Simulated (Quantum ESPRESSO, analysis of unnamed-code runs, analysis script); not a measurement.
Computed results, one entry a study.

### AlN (P6_3mc):V_N, transition levels from a 72-atom cell (Quantum ESPRESSO)

The cell holds 71 atoms: 36 Al and 35 N. Cell: a = 9.345 Å, b = 9.345 Å, c = 9.978 Å, α = 90.0°, β = 90.0°, γ = 120.0°. It derives from AlN (space group P6_3mc). Nearest the centre at fractional (0.556, 0.444, 0.440): Al34 at 2.08 Å, Al57 at 2.08 Å, Al26 at 2.08 Å, Al33 at 2.26 Å, N39 at 3.08 Å, N63 at 3.08 Å, N59 at 3.08 Å, N32 at 3.08 Å. The cell carries charge +2.

| Item | Value |
| --- | --- |
| method | Quantum ESPRESSO plane-wave DFT, PBEsol, GBRV 1.5 PBEsol potentials; relaxation of all atoms of a defect supercell at fixed charge in a uniform background (and 1 further level or step) |
| program | Quantum ESPRESSO 7.5 and analysis script |
| settings of one run | k points one point (1/4, 1/4, 1/4), cutoff 544.228 eV, 145 bands, potential files Al: al_pbesol_v1.uspp.F.UPF, N: n_pbesol_v1.2.uspp.F.UPF, valence Al: 3.0, N: 5.0 e, potential kinds Al: us, N: us, pp set GBRV 1.5 PBEsol, ecut scale 0.9, cell from relaxed with Quantum ESPRESSO at this level in an earlier run |
| cost | 3 runs, 8.3 min in all on 4 MPI ranks of Arm Neoverse V2, shared host (the runs of this entry) |
| notes | The cell carries charge +2 in a uniform background. The program’s warnings: the system is metallic, specify occupations. Limits: one k-point off the zone centre stands for the whole zone; PBEsol makes the gap too small and tends to spread out bound carriers. |
| gap of the host | 4.08 eV |
| formation energy at charge plus 3, Fermi level at the valence top, the exchanged atoms from their elements | 2.71 eV |
| formation energy at charge plus 2, Fermi level at the valence top, the exchanged atoms from their elements | 2.80 eV |
| formation energy at charge plus 1, Fermi level at the valence top, the exchanged atoms from their elements | 2.95 eV |

With Quantum ESPRESSO, V_N has (+3/+2) at 0.09 and (+2/+1) at 0.15 eV from the valence top, in doubt (see the remarks), in a gap of 4.08 eV (charges +1 to +3 were run). The largest correction, 1.447 eV at charge +3, is 2.348 eV from the point charge and -0.901 eV from the shift.

[Hosts, paths, dates, database ids (printed as entryN), source tags and the programs' standing remarks are cut or masked in the printed files.]
